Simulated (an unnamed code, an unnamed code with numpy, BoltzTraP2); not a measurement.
## Strain and the band edges of CdS (Greenockite)

What does a small strain do to the gap and valleys of CdS (Greenockite)?

Method: DFT LDA, scalar-relativistic, plane waves, PAW; PAW set soft_1, in the unnamed code.

The database entry behind the starting cell differs from later determinations by our own check (about 0.35 % long), so it need not match the best structure at ambient conditions.

### 1. The structure

Symmetry: P6_3mc, No. 186, hexagonal system. Conventional cell: a = 4.150 Å, b = 4.150 Å, c = 6.737 Å, α = 90.00°, β = 90.00°, γ = 120.00°. Nearest to Cd lie 4 S at 2.53 to 2.54 Å. Nearest to S lie 4 Cd at 2.53 to 2.54 Å. Farther neighbours and most contacts between anions are not listed.

### 2. Run at the given cell

The cell keeps its given size, so that the results do not carry the functional's error in volume. The ions relax in it.

The input, input.yaml:

```yaml
crystal:
  lattice:
    - [4.15, 0.0, 0.0]
    - [-2.075, 3.594005, 0.0]
    - [0.0, 0.0, 6.737]
  atoms:
    - { symbol: Cd, position: [0.333333, 0.666667, 0.0] }
    - { symbol: Cd, position: [0.666667, 0.333333, 0.5] }
    - { symbol: S, position: [0.333333, 0.666667, 0.375] }
    - { symbol: S, position: [0.666667, 0.333333, 0.875] }
kpoints:
  mp_grid: { grid: [9, 9, 4] }
hamiltonian:
  xc: lda
  pseudopotentials: { kind: paw, paw: { folder: soft_1 }, xc_functional: pbe }
scf:
  occupations: { method: gaussian, width: 0.02 }
output:
  forces: true
  stress: true
  eigenvalues: true
  populations: true
relax:
  adjacent_minimum: "off"
  f_tol: 0.001
  max_steps: 60
```

Command:

```
dft run input.yaml --threads 4 --pin off --max-ram 9216MiB --backend cpu --events-out ev --progress --plain --runs-dir out
```

Numbers of over 12 decimals in the logs are rounded to 6 here.

The log of the run:

```text
[...]
atoms:
    - { symbol: Cd, position: [0.333333, 0.666667, -0.00100997] }
    - { symbol: Cd, position: [0.666667, 0.333333, 0.498990] }
    - { symbol: S, position: [0.333333, 0.666667, 0.376010] }
    - { symbol: S, position: [0.666667, 0.333333, 0.876010] }
--- Löwdin populations: 4 sites ---
  site symbol       q [e]
     0     Cd     18.7614
     1     Cd     18.7614
     2      S      7.0307
     3      S      7.0307
  spilling = 0.007996 (of n_electrons = 52.000000)
[key lines of the parts left out:]
SCF converged after 3 iterations
Free energy (F): -17977.356345 eV
Fermi energy:    6.902863 eV
P = ⅓ Tr σ = -3.1119 GPa (-31.119 kbar)
```

Wall time 29 s (4 threads of Arm Neoverse N1, shared host); peak memory 0.41 GiB; 62 s of CPU time.

Step by step:

```csv
step,energy less that of the first step (eV),largest force component (eV/Å)
1,0.0000,0.0617
2,-0.0007,0.0272
3,-0.0008,0.0006
4,-0.0008,0.0006
```

The run keeps the 12 symmetry operations that it works with, so distortions that break them were not tested.

This step gave:

```
free energy                         : -17977.3563 eV
pressure                            : -3.112 GPa
energy per atom                     : -4494.3391 eV
volume per atom                     : 25.12 Å³/atom
VBM k                               : 0, 0, 0
CBM k                               : 0, 0, 0
gap on the ground-state mesh        : 0.9159 eV
direct gap on the ground-state mesh : 0.9159 eV
```

The relaxation ends 0.2 meV an atom lower, with a largest force component of 6.2e-4 eV/Å.

### 3. Curvature at the band edges

The curvature is taken from levels at small steps around each extremum, in 13 directions and at two step lengths.

The input, input.yaml:

```yaml
crystal:
  lattice:
    - [4.1499997542, 0.0, 0.0]
    - [-2.0749998771, 3.5940052129, 0.0]
    - [0.0, 0.0, 6.737]
  atoms:
    - { symbol: Cd, position: [0.3333333333, 0.6666666667, -0.0010099731] }
    - { symbol: Cd, position: [0.6666666667, 0.3333333333, 0.4989900269] }
    - { symbol: S, position: [0.3333333333, 0.6666666667, 0.3760099731] }
    - { symbol: S, position: [0.6666666667, 0.3333333333, 0.8760099731] }
kpoints:
  mp_grid: { grid: [9, 9, 4] }
hamiltonian:
  xc: lda
  pseudopotentials: { kind: paw, paw: { folder: soft_1 }, xc_functional: pbe }
scf:
  occupations: { method: gaussian, width: 0.01 }
  n_extra_bands: 10
output:
  eigenvalues: true
  eigenstates:
    kpoints:
      - [0.0, 0.0, 0.0]
      - [0.005283944, -0.002641972, 0.0]
      - [0.0, 0.00457603, 0.0]
      - [0.0, 0.0, 0.008577815]
      - [0.003736312, 0.001367585, 0.0]
      - [0.003736312, -0.005103898, 0.0]
      - [0.003736312, -0.001868156, 0.006065431]
      - [0.003736312, -0.001868156, -0.006065431]
      [... 98 more points cut here ...]
checkpoint:
  read: start.run
  write: ck
  compress: false
  write_wavefunctions: false
  write_every: 100000
```

The log of the run:

```text
[...]
Crystal: 4 atoms, lattice volume = 100.483 Å³
Basis set: ecut = 420 eV, 1973 PW (Γ)
Bands: 36, of which v1, the nominal top of the filled ones, is band 26 counted from 1 (25 counted from 0)
Symmetry: 12 space group operations
[...]
k-points: 36 of 324 (time reversal used)
[...]
--- Band table (eV; the first three rows and the last of 36) ---
  k-point 0: bands = [... 22 lower, 5.6828, 6.4051, 6.4448, 6.4448, 7.3607, 8.9669, 12.7126, 12.7126, ... 6 higher]
  k-point 1: bands = [... 22 lower, 5.7878, 5.7878, 6.3259, 6.3259, 8.3035, 9.0440, 12.5328, 12.7855, ... 6 higher]
  k-point 2: bands = [... 22 lower, 6.0500, 6.0500, 6.0500, 6.0500, 9.0419, 9.0419, 12.3867, 12.3867, ... 6 higher]
  k-point 35: bands = [... 22 lower, 3.9879, 3.9879, 5.3320, 5.3320, 10.6238, 10.6238, 12.3313, 12.3313, ... 6 higher]
[key lines of the parts left out:]
SCF converged after 3 iterations
Free energy (F): -17977.356345 eV
Fermi energy:    6.902747 eV
```

Elapsed: 23 s, on 4 threads; peak memory 0.46 GiB; 72 s of CPU time.

This step gave:

| Quantity | Value |
| --- | --- |
| gap | 0.9159 eV |
| least direct gap at the extrema | 0.9159 eV |

Principal masses from central differences at 0.008 and 0.03 1/Å; none where several bands meet, where no mass tensor could be fitted or where the gap at the point is too small for a parabola. Band extrema:

```csv
band,point,k1,k2,k3,valleys in the zone,degeneracy,E - E_VBM (eV),direct gap there (eV),m1 (m_e),m2 (m_e),m3 (m_e),DOS mass of one valley (m_e),conductivity mass (m_e),non-parabolicity (1/eV)
conduction,Γ,0,0,0,1,1,0.9159,0.9159,0.0986,0.104,0.104,0.102,0.102,1.1
valence,Γ,0,0,0,1,2,0,0.9159,-,-,-,-,-,-
```

The refined gap is 0.916 eV, within a few meV of the value on the ground-state mesh.

### 4. Strained cell: uniform, +0.5 %

Uniform scaling of the cell gives the volume potentials and the stiffness against it.

The cell differs from the one that the last finished run ended in (a 4.150 → 4.171 Å, b 4.150 → 4.171 Å, c 6.737 → 6.771 Å).

The input, input.yaml:

```yaml
crystal:
  lattice:
    - [4.170749753, 0.0, 0.0]
    - [-2.0853748765, 3.6119752389, 0.0]
    - [0.0, 0.0, 6.770685]
  atoms:
    - { symbol: Cd, position: [0.3333333333, 0.6666666667, -0.0010099731] }
    - { symbol: Cd, position: [0.6666666667, 0.3333333333, 0.4989900269] }
    - { symbol: S, position: [0.3333333333, 0.6666666667, 0.3760099731] }
    - { symbol: S, position: [0.6666666667, 0.3333333333, 0.8760099731] }
kpoints:
  mp_grid: { grid: [6, 6, 4] }
hamiltonian:
  xc: lda
  pseudopotentials: { kind: paw, paw: { folder: soft_1 }, xc_functional: pbe }
scf:
  occupations: { method: gaussian, width: 0.01 }
  n_extra_bands: 8
output:
  forces: true
  stress: true
  eigenvalues: true
  eigenstates: { kpoints: [[0.0, 0.0, 0.0], [0.0, 0.0, 0.0]] }
  write_potential: true
  volumetric_format: npy
relax:
  adjacent_minimum: "off"
  f_tol: 0.002
  max_steps: 30
```

The log of the run:

```text
[...]
Crystal: 4 atoms, lattice volume = 101.998 Å³
Basis set: ecut = 420 eV, 1985 PW (Γ)
Bands: 34, of which v1, the nominal top of the filled ones, is band 26 counted from 1 (25 counted from 0)
Symmetry: 12 space group operations
[...]
k-points: 21 of 144 (time reversal used)
[...]
--- Relaxed structure (2 steps of the walk, 2 accepted, 0 SCFs on fresh bases) ---
  F+E_penalty+E_count = -17977.32041027 eV   max|allowed force component| = 1.301e-4 eV/Å
  atoms:
    - { symbol: Cd, position: [0.333333, 0.666667, -0.0010099731] }
    - { symbol: Cd, position: [0.666667, 0.333333, 0.4989900269] }
    - { symbol: S, position: [0.333333, 0.666667, 0.376010] }
    - { symbol: S, position: [0.666667, 0.333333, 0.8760099731] }
[key lines of the parts left out:]
SCF converged after 2 iterations
Free energy (F): -17977.320410 eV
Fermi energy:    6.679453 eV
P = ⅓ Tr σ = -3.8732 GPa (-38.732 kbar)
```

It took 9.1 s on 4 threads; peak memory 0.37 GiB.

Hardly anything moved in the relaxation; the energy changed by under 0.2 meV an atom.

From the run's Fermi level; bands 1 to 26 are filled. Levels at the listed points:

```csv
k1,k2,k3,band 24 (eV),band 25 (eV),band 26 (eV),band 27 (eV),band 28 (eV),band 29 (eV)
0,0,0,-0.4778,-0.4402,-0.4402,0.4401,2.061,5.827
0,0,0,-0.4778,-0.4402,-0.4402,0.4401,2.061,5.827
```

The pressure is -3.87 GPa.

### 5. Strained cell: uniform, -0.5 %

The opposite sign, so that central differences cancel the even orders.

The cell differs from the one that the last finished run ended in (a 4.171 → 4.129 Å, b 4.171 → 4.129 Å, c 6.771 → 6.703 Å).

Changes to input.yaml since step 4:

```diff
@@ -2,5 +2,5 @@
   lattice:
-    - [4.170749753, 0.0, 0.0]
-    - [-2.0853748765, 3.6119752389, 0.0]
-    - [0.0, 0.0, 6.770685]
+    - [4.1292497554, 0.0, 0.0]
+    - [-2.0646248777, 3.5760351868, 0.0]
+    - [0.0, 0.0, 6.703315]
   atoms:
```

The log of the run:

```text
[...]
Crystal: 4 atoms, lattice volume = 98.983 Å³
Basis set: ecut = 420 eV, 1943 PW (Γ)
Bands: 34, of which v1, the nominal top of the filled ones, is band 26 counted from 1 (25 counted from 0)
Symmetry: 12 space group operations
[...]
k-points: 21 of 144 (time reversal used)
[...]
--- Relaxed structure (2 steps of the walk, 2 accepted, 0 SCFs on fresh bases) ---
  F+E_penalty+E_count = -17977.37874445 eV   max|allowed force component| = 9.476e-4 eV/Å
  atoms:
    - { symbol: Cd, position: [0.333333, 0.666667, -0.0010099731] }
    - { symbol: Cd, position: [0.666667, 0.333333, 0.498990] }
    - { symbol: S, position: [0.333333, 0.666667, 0.376010] }
    - { symbol: S, position: [0.666667, 0.333333, 0.8760099731] }
[key lines of the parts left out:]
SCF converged after 2 iterations
Free energy (F): -17977.378744 eV
Fermi energy:    7.133175 eV
P = ⅓ Tr σ = -2.2809 GPa (-22.809 kbar)
```

Elapsed: 8.2 s, on 4 threads; peak memory 0.36 GiB; 20 s of CPU time.

Hardly anything moved in the relaxation; the energy changed by under 0.2 meV an atom.

From the run's Fermi level; bands 1 to 26 are filled. Levels at the listed points:

```csv
k1,k2,k3,band 24 (eV),band 25 (eV),band 26 (eV),band 27 (eV),band 28 (eV),band 29 (eV)
0,0,0,-0.5175,-0.4747,-0.4747,0.4746,2.065,5.79
0,0,0,-0.5175,-0.4747,-0.4747,0.4746,2.065,5.79
```

The pressure is -2.28 GPa.

### 6. Strained cell: along x, +0.5 %

A stretch along x gives the potentials and stresses for that axis.

The cell differs from the one that the last finished run ended in (a 4.129 → 4.171 Å, b 4.129 → 4.155 Å, c 6.703 → 6.737 Å).

Changes to input.yaml since step 5:

```diff
@@ -2,5 +2,5 @@
   lattice:
-    - [4.1292497554, 0.0, 0.0]
-    - [-2.0646248777, 3.5760351868, 0.0]
-    - [0.0, 0.0, 6.703315]
+    - [4.170749753, 0.0, 0.0]
+    - [-2.0853748765, 3.5940052129, 0.0]
+    - [0.0, 0.0, 6.737]
   atoms:
```

The log of the run:

```text
[...]
Crystal: 4 atoms, lattice volume = 100.986 Å³
Basis set: ecut = 420 eV, 1981 PW (Γ)
Bands: 34, of which v1, the nominal top of the filled ones, is band 26 counted from 1 (25 counted from 0)
Symmetry: 4 space group operations
[...]
k-points: 39 of 144 (time reversal used)
[...]
--- Relaxed structure (3 steps of the walk, 3 accepted, 0 SCFs on fresh bases) ---
  F+E_penalty+E_count = -17977.34291645 eV   max|allowed force component| = 5.799e-4 eV/Å
  atoms:
    - { symbol: Cd, position: [0.333273, 0.666545, -0.0012615] }
    - { symbol: Cd, position: [0.666727, 0.333455, 0.498738] }
    - { symbol: S, position: [0.332684, 0.665369, 0.376262] }
    - { symbol: S, position: [0.667316, 0.334631, 0.876262] }
[key lines of the parts left out:]
SCF converged after 4 iterations
Free energy (F): -17977.342916 eV
Fermi energy:    6.831701 eV
P = ⅓ Tr σ = -3.3700 GPa (-33.700 kbar)
```

Elapsed: 25 s, on 4 threads; peak memory 0.41 GiB.

Hardly anything moved in the relaxation; the energy changed by under 0.2 meV an atom.

From the run's Fermi level; bands 1 to 26 are filled. Levels at the listed points:

```csv
k1,k2,k3,band 24 (eV),band 25 (eV),band 26 (eV),band 27 (eV),band 28 (eV),band 29 (eV)
0,0,0,-0.4894,-0.4659,-0.4495,0.4495,2.042,5.781
0,0,0,-0.4894,-0.4659,-0.4495,0.4495,2.042,5.781
```

### 7. Strained cell: along x, -0.5 %

The opposite sign, so that central differences cancel the even orders.

The cell differs from the one that the last finished run ended in (a 4.171 → 4.129 Å, b 4.155 → 4.145 Å, γ 120.1 → 119.9°).

Changes to input.yaml since step 6:

```diff
@@ -2,4 +2,4 @@
   lattice:
-    - [4.170749753, 0.0, 0.0]
-    - [-2.0853748765, 3.5940052129, 0.0]
+    - [4.1292497554, 0.0, 0.0]
+    - [-2.0646248777, 3.5940052129, 0.0]
     - [0.0, 0.0, 6.737]
```

The log of the run:

```text
[...]
Crystal: 4 atoms, lattice volume = 99.981 Å³
Basis set: ecut = 420 eV, 1953 PW (Γ)
Bands: 34, of which v1, the nominal top of the filled ones, is band 26 counted from 1 (25 counted from 0)
Symmetry: 4 space group operations
[...]
k-points: 39 of 144 (time reversal used)
[...]
--- Relaxed structure (3 steps of the walk, 3 accepted, 0 SCFs on fresh bases) ---
  F+E_penalty+E_count = -17977.36272647 eV   max|allowed force component| = 9.066e-4 eV/Å
  atoms:
    - { symbol: Cd, position: [0.333427, 0.666854, -0.000727344] }
    - { symbol: Cd, position: [0.666573, 0.333146, 0.499273] }
    - { symbol: S, position: [0.333976, 0.667952, 0.375727] }
    - { symbol: S, position: [0.666024, 0.332048, 0.875727] }
[key lines of the parts left out:]
SCF converged after 4 iterations
Free energy (F): -17977.362726 eV
Fermi energy:    6.984866 eV
P = ⅓ Tr σ = -2.8405 GPa (-28.405 kbar)
```

It took 20 s on 4 threads; peak memory 0.41 GiB.

No atom moved by 0.005 Å in the relaxation.

From the run's Fermi level; bands 1 to 26 are filled. Levels at the listed points:

```csv
k1,k2,k3,band 24 (eV),band 25 (eV),band 26 (eV),band 27 (eV),band 28 (eV),band 29 (eV)
0,0,0,-0.5141,-0.4738,-0.4567,0.4567,2.077,5.788
0,0,0,-0.5141,-0.4738,-0.4567,0.4567,2.077,5.788
```

### 8. Strained cell: along z, +0.5 %

A stretch along z gives the potentials and stresses for that axis.

The cell differs from the one that the last finished run ended in (a 4.129 → 4.150 Å, c 6.737 → 6.771 Å; other edges change by under 0.2 %).

Changes to input.yaml since step 7:

```diff
@@ -2,5 +2,5 @@
   lattice:
-    - [4.1292497554, 0.0, 0.0]
-    - [-2.0646248777, 3.5940052129, 0.0]
-    - [0.0, 0.0, 6.737]
+    - [4.1499997542, 0.0, 0.0]
+    - [-2.0749998771, 3.5940052129, 0.0]
+    - [0.0, 0.0, 6.770685]
   atoms:
```

The log of the run:

```text
[...]
Crystal: 4 atoms, lattice volume = 100.986 Å³
Basis set: ecut = 420 eV, 1973 PW (Γ)
Bands: 34, of which v1, the nominal top of the filled ones, is band 26 counted from 1 (25 counted from 0)
Symmetry: 12 space group operations
[...]
k-points: 21 of 144 (time reversal used)
[...]
--- Relaxed structure (3 steps of the walk, 3 accepted, 0 SCFs on fresh bases) ---
  F+E_penalty+E_count = -17977.34333260 eV   max|allowed force component| = 1.627e-4 eV/Å
  atoms:
    - { symbol: Cd, position: [0.333333, 0.666667, -0.000489314] }
    - { symbol: Cd, position: [0.666667, 0.333333, 0.499511] }
    - { symbol: S, position: [0.333333, 0.666667, 0.375489] }
    - { symbol: S, position: [0.666667, 0.333333, 0.875489] }
[key lines of the parts left out:]
SCF converged after 4 iterations
Free energy (F): -17977.343333 eV
Fermi energy:    6.830313 eV
P = ⅓ Tr σ = -3.3709 GPa (-33.709 kbar)
```

It took 14 s on 4 threads; peak memory 0.38 GiB.

From the run's Fermi level; bands 1 to 26 are filled. Levels at the listed points:

```csv
k1,k2,k3,band 24 (eV),band 25 (eV),band 26 (eV),band 27 (eV),band 28 (eV),band 29 (eV)
0,0,0,-0.5025,-0.4474,-0.4474,0.4473,2.096,5.835
0,0,0,-0.5025,-0.4474,-0.4474,0.4473,2.096,5.835
```

### 9. Strained cell: along z, -0.5 %

The same strain reversed: the difference of the two runs gives the linear term.

The cell differs from the one that the last finished run ended in (c 6.771 → 6.703 Å).

Changes to input.yaml since step 8:

```diff
@@ -4,3 +4,3 @@
     - [-2.0749998771, 3.5940052129, 0.0]
-    - [0.0, 0.0, 6.770685]
+    - [0.0, 0.0, 6.703315]
   atoms:
```

The log of the run:

```text
[...]
Crystal: 4 atoms, lattice volume = 99.981 Å³
Basis set: ecut = 420 eV, 1949 PW (Γ)
Bands: 34, of which v1, the nominal top of the filled ones, is band 26 counted from 1 (25 counted from 0)
Symmetry: 12 space group operations
[...]
k-points: 21 of 144 (time reversal used)
[...]
--- Relaxed structure (3 steps of the walk, 3 accepted, 0 SCFs on fresh bases) ---
  F+E_penalty+E_count = -17977.36217504 eV   max|allowed force component| = 1.693e-4 eV/Å
  atoms:
    - { symbol: Cd, position: [0.333333, 0.666667, -0.00153317] }
    - { symbol: Cd, position: [0.666667, 0.333333, 0.498467] }
    - { symbol: S, position: [0.333333, 0.666667, 0.376533] }
    - { symbol: S, position: [0.666667, 0.333333, 0.876533] }
[key lines of the parts left out:]
SCF converged after 4 iterations
Free energy (F): -17977.362175 eV
Fermi energy:    6.978015 eV
P = ⅓ Tr σ = -2.8390 GPa (-28.390 kbar)
```

The job ended after 17 s (4 threads; peak memory 0.37 GiB; 34 s of CPU time).

From the run's Fermi level; bands 1 to 26 are filled. Levels at the listed points:

```csv
k1,k2,k3,band 24 (eV),band 25 (eV),band 26 (eV),band 27 (eV),band 28 (eV),band 29 (eV)
0,0,0,-0.4932,-0.4672,-0.4672,0.4672,2.031,5.783
0,0,0,-0.4932,-0.4672,-0.4672,0.4672,2.031,5.783
```

### 10. Deformation potentials

Levels of different cells share no zero. Differences between bands need none; single edges are taken against the potential at the nuclei and a deep semicore band.

This step: DFT LDA, scalar-relativistic, plane waves, PAW; PAW set soft_1 (unnamed code with numpy post-processing).

This step gave:

```
modulus for uniform scaling (Voigt)     : 53.1 GPa
conduction volume potential             : -4.2 eV, from the deepest semicore band
valence volume potential                : -1.898 eV, from the deepest semicore band
longitudinal constants                  : 81.5, 81.5, 90.2 GPa, along x, y and z of the run's Cartesian frame, ions relaxed
bulk modulus                            : 53.1 GPa
volume deformation potential of the gap : -2.302 eV, dE_gap/dlnV
pressure coefficient of the gap         : 43.4 meV/GPa
```

Central differences at +-0.005; hydro per unit volume strain; mean over a degenerate set; potential at the nuclei: smooth potential under a Gaussian of 0.2 Å, mean over atoms; neither reference gives absolute potentials; axial rows are left out, since a level close to the edge can cross it under strain. Deformation, by row:

```csv
strain,band,point,kx (Å⁻¹),ky (Å⁻¹),kz (Å⁻¹),"dE/d(strain), from the electrostatic potential at the nuclei (eV)",the same from the deepest semicore band (eV),lowest branch less the mean (eV),highest branch less the mean (eV)
hydro,conduction,Γ,0,0,0,-4.405,-4.2,-,-
hydro,valence,Γ,0,0,0,-2.103,-1.898,0,0
```

One per cent more volume, by uniform scaling, moves the gap of 0.92 eV by -23 meV.

### 11. Results

| Quantity | Value |
| --- | --- |
| modulus for uniform scaling (Voigt) | 53.1 GPa |
| conduction volume potential | -4.2 eV, from the deepest semicore band |
| valence volume potential | -1.898 eV, from the deepest semicore band |
| longitudinal constants | 81.5, 81.5, 90.2 GPa, along x, y and z of the run's Cartesian frame, ions relaxed |
| bulk modulus | 53.1 GPa |
| volume deformation potential of the gap | -2.302 eV, dE_gap/dlnV |
| pressure coefficient of the gap | 43.4 meV/GPa |

What this shows: The gap changes by -2.30 eV per unit of uniform volume strain, and by 43 meV per GPa of hydrostatic pressure. Uniform shrinking of the cell opens the gap. Differences between bands need no reference. Shifts of a single edge depend on the reference, and neither one used here is absolute. Spin–orbit coupling is left out, which can shift and split bands of the heavier elements. The cell is held at the given size, where this functional leaves a pressure of -3.1 GPa; gaps, masses and elastic constants belong to that cell. The PAW files were made for PBE, whichever functional acts on the valence electrons.

[Launcher and loader lines and one remark on files are left out of these logs.]

[Logs are printed without paths, hosts, clocks, repeated set-up lines and the standing remarks that a program may print on its own settings, such as how far it seeks lower states.]

[Hosts, paths, dates, database ids (printed as entryN), source tags and the programs' standing remarks are cut or masked in the printed files.]
